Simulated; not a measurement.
# Collinear magnetic orders of BaGd2NiO5, part 4 of 4

A self-consistent run ends on one state, which hangs on the start. Several orders of BaGd2NiO5 are therefore started and their energies compared.

Plane-wave spin-polarised DFT; first run at PBEsol with U = 6 eV on Gd f and U = 6 eV on Ni d; each input names its own settings.

So far, largest site moment (μB): step 2 (run 1 (ferro +++)) 6.84; step 6 (run 5 (antiferro q=(0,0,1/2) +−−++−)) 6.84; step 7 (order 6, typed as antiferro q=(0,1/2,1/2) +−−+−+) 6.84; step 8 (run 7 (ferro +++)) 6.84; step 9 (order 8, typed as antiferro q=(1/2,1/2,1/2) +−−++−) 6.85.

## Step 10: Order 9, typed as ferri ++−

Level of this step: PBEsol with U = 6 eV on Gd f and U = 6 eV on Ni d; plane-wave spin-polarised DFT, collinear, default PAW files, self-consistent single point.

The same order again, its shells started from the orbital state of the lowest run.

input.yaml reads:

```yaml
crystal:
  lattice:
    - [-1.89425, 2.8777, 5.6658]
    - [1.89425, -2.8777, 5.6658]
    - [1.89425, 2.8777, -5.6658]
  atoms:
    - { symbol: Ba, position: [0.5, 0.0, 0.5] }
    - { symbol: Gd, position: [0.2028, 0.2028, 0.0], spin: 7.0 }
    - { symbol: Gd, position: [0.7972, 0.7972, 0.0], spin: 7.0 }
    - { symbol: Ni, position: [0.0, 0.5, 0.5], spin: -2.0 }
    - { symbol: O, position: [0.3876, 0.6469, 0.7407] }
    - { symbol: O, position: [0.9062, 0.6469, 0.2593] }
    - { symbol: O, position: [0.6124, 0.3531, 0.2593] }
    - { symbol: O, position: [0.0938, 0.3531, 0.7407] }
    - { symbol: O, position: [0.0, 0.0, 0.0] }
magnetization:
  spin_polarized: true
kpoints:
  mp_grid: { grid: [8, 8, 8] }
hamiltonian:
  xc: pbesol
  hubbard:
    occupation_matrices:
      a1_more:
        matrix:
          - [0.998, 0.0, 0.0, 0.0, 0.0, 0.0, 0.0]
          - [0.0, 0.998, 0.0, 0.0, 0.0, 0.0, 0.0]
          - [0.0, 0.0, 0.998, 0.0, 0.0, 0.0, 0.0]
          - [0.0, 0.0, 0.0, 0.998, 0.0, 0.0, 0.0]
          - [0.0, 0.0, 0.0, 0.0, 0.998, 0.0, 0.0]
          - [0.0, 0.0, 0.0, 0.0, 0.0, 0.998, 0.0]
          - [0.0, 0.0, 0.0, 0.0, 0.0, 0.0, 0.998]
      a1_less:
        matrix:
          - [0.0135, -0.0002, 0.0, 0.0002, 0.0, 0.0, 0.0]
          - [-0.0002, 0.0075, 0.0, 0.0002, 0.0, 0.0003, 0.0]
          - [0.0, 0.0, 0.014, -0.0003, -0.0001, 0.0, -0.004]
          - [0.0002, 0.0002, -0.0003, 0.0074, 0.0, 0.0, 0.0001]
          - [0.0, 0.0, -0.0001, 0.0, 0.0092, 0.0, 0.0]
          - [0.0, 0.0003, 0.0, 0.0, 0.0, 0.006, 0.0]
          - [0.0, 0.0, -0.004, 0.0001, 0.0, 0.0, 0.0113]
      a2_more:
        matrix:
          - [0.998, 0.0, 0.0, 0.0, 0.0, 0.0, 0.0]
          - [0.0, 0.998, 0.0, 0.0, 0.0, 0.0, 0.0]
          - [0.0, 0.0, 0.998, 0.0, 0.0, 0.0, 0.0]
          - [0.0, 0.0, 0.0, 0.998, 0.0, 0.0, 0.0]
          - [0.0, 0.0, 0.0, 0.0, 0.998, 0.0, 0.0]
          - [0.0, 0.0, 0.0, 0.0, 0.0, 0.998, 0.0]
          - [0.0, 0.0, 0.0, 0.0, 0.0, 0.0, 0.998]
      a2_less:
        matrix:
          - [0.0135, -0.0002, 0.0, 0.0002, 0.0, 0.0, 0.0]
          - [-0.0002, 0.0075, 0.0, 0.0002, 0.0, 0.0003, 0.0]
          - [0.0, 0.0, 0.014, -0.0003, -0.0001, 0.0, -0.004]
          - [0.0002, 0.0002, -0.0003, 0.0074, 0.0, 0.0, 0.0001]
          - [0.0, 0.0, -0.0001, 0.0, 0.0092, 0.0, 0.0]
          - [0.0, 0.0003, 0.0, 0.0, 0.0, 0.006, 0.0]
          - [0.0, 0.0, -0.004, 0.0001, 0.0, 0.0, 0.0113]
      a3_more:
        matrix:
          - [0.993, 0.0002, 0.0001, 0.0023, 0.0]
          - [0.0002, 0.9909, 0.0, 0.0001, 0.0]
          - [0.0001, 0.0, 0.9977, -0.0002, 0.0]
          - [0.0023, 0.0001, -0.0002, 0.9893, 0.0]
          - [0.0, 0.0, 0.0, 0.0, 0.9972]
      a3_less:
        matrix:
          - [0.7762, 0.0002, -0.0006, 0.3359, 0.0]
          - [0.0002, 0.986, 0.0004, -0.0008, 0.0]
          - [-0.0006, 0.0004, 0.1471, 0.0011, -0.0001]
          - [0.3359, -0.0008, 0.0011, 0.4629, 0.0]
          - [0.0, 0.0, -0.0001, 0.0, 0.9949]
    sites:
      - { site: 1, l: f, u_eff: 6.0, starting_ns: [{ spin: up, occupation_matrix: a1_more }, { spin: down, occupation_matrix: a1_less }] }
      - { site: 2, l: f, u_eff: 6.0, starting_ns: [{ spin: up, occupation_matrix: a2_more }, { spin: down, occupation_matrix: a2_less }] }
      - { site: 3, l: d, u_eff: 6.0, starting_ns: [{ spin: up, occupation_matrix: a3_less }, { spin: down, occupation_matrix: a3_more }] }
    projectors: ortho-atomic
scf:
  occupations: { method: fermi_dirac, width: 0.02 }
  lower_state_search: "off"
checkpoint:
  write: ground.run
  compress: false
  write_wavefunctions: false
  write_every: 100000
```

The run is started by

```sh
$ dft run input.yaml --threads 4 --pin off --max-ram 16384MiB --backend cpu --events-out ev --progress --plain --runs-dir out
```

Numbers of over 12 decimals in the logs are rounded to 6 here.

The log of the run:

```text
[...]
Crystal: 9 atoms, lattice volume = 123.539 Å³
Basis set: ecut = 420 eV, 2413 PW (Γ), FFT grids on a1+a3, a2+a3, a3
Bands: 66, of which v1, the nominal top of the filled ones, is band 47 counted from 1 (46 counted from 0)
Symmetry: 2 space group operations
k-points: 260 of 512
[...]
Starting moments: Σ|m| = 16 μB on 3 of 9 sites
[...]
Free energy (F): -32937.439510 eV
[...]
Internal energy: -32937.439510 eV  (E = F + TS)
E sigma→0 (E₀):  -32937.439510 eV
Fermi energy:    13.728428 eV
[...]
--- Specified on-site occupations, and those of the state reported ---
  electrons in the specified blocks: 22.4450 specified, 22.4315 found
[...]
Occupation matrices written to <dir>
[key lines of the parts left out:]
SCF converged after 15 iterations
Magnetization: 12.0000 μB (53.0000 up, 41.0000 down)
```

Run time: 97 s. Hardware: 4 threads of Arm Neoverse V2, shared host; peak memory 3.2 GiB; 6.2 min of CPU time.

The run ends ferrimagnetic, with moments up to 6.83 μB, 1.58 meV an atom above the first run in free energy.

It ends on the same state as the earlier run of this order.

## Step 11: Energies of the orders

Lowest of the starts tried; no proof of the ground state. Ranking, by row:

```tsv
typed order	final state	order kept	energy over the lowest (meV an atom)	energy (meV a magnetic atom)	largest moment (μB)	net moment (μB a cell)	atoms
antiferro q=(0,0,1/2) +--++-	antiferromagnetic	yes	0	0	6.837	0	18
antiferro q=(0,1/2,1/2) +--+-+	antiferromagnetic	yes	6.702	20.11	6.838	0	18
ferro +++	ferromagnetic	yes	6.789	20.37	6.842	16	9
antiferro q=(1/2,1/2,1/2) +--++-	antiferromagnetic	yes	7.399	22.2	6.846	0	18
ferri ++-	ferrimagnetic	yes	8.371	25.11	6.831	12	9
```

## Step 12: Results

```
lowest state found                : antiferromagnetic (typed antiferro q=(0,0,1/2) +−−++−)
largest site moment in that state : 6.84 μB
net moment a cell in that state   : 0 μB
next state                        : antiferromagnetic, 20.1 meV a magnetic atom higher
```

What this shows: Of the runs that finished, the antiferromagnetic state from the start «antiferro q=(0,0,1/2) +−−++−» lies lowest, with moments up to 6.84 μB, 20 meV a magnetic atom below the next, another antiferromagnetic state. The moments on Gd and Ni change by no more than 3 % between the orders, so they keep their size.

What this leaves open: Only the starts of this study were tried; further patterns, canted and longer-period orders are not in the ranking. The cell is a database entry; whether it is the phase that this substance takes at low temperature was not checked, so the results belong to this structure alone. The program's own search for lower states was off in the run that this rests on. The 4f shell is half filled, so it carries no orbital moment to first order.

[Logs and program files are shortened in this print: banners, set-up blocks, solver, clock and traceback lines can be left out without a mark of their own.]

[Logs are printed without paths, hosts, clocks, repeated set-up lines and the standing remarks that a program may print on its own settings, such as how far it seeks lower states.]

[Hosts, paths, dates, database ids (printed as entryN), source tags and the programs' standing remarks are cut or masked in the printed files.]

[Where a cell is said to come from a database of computed structures, the database is the Materials Project.]
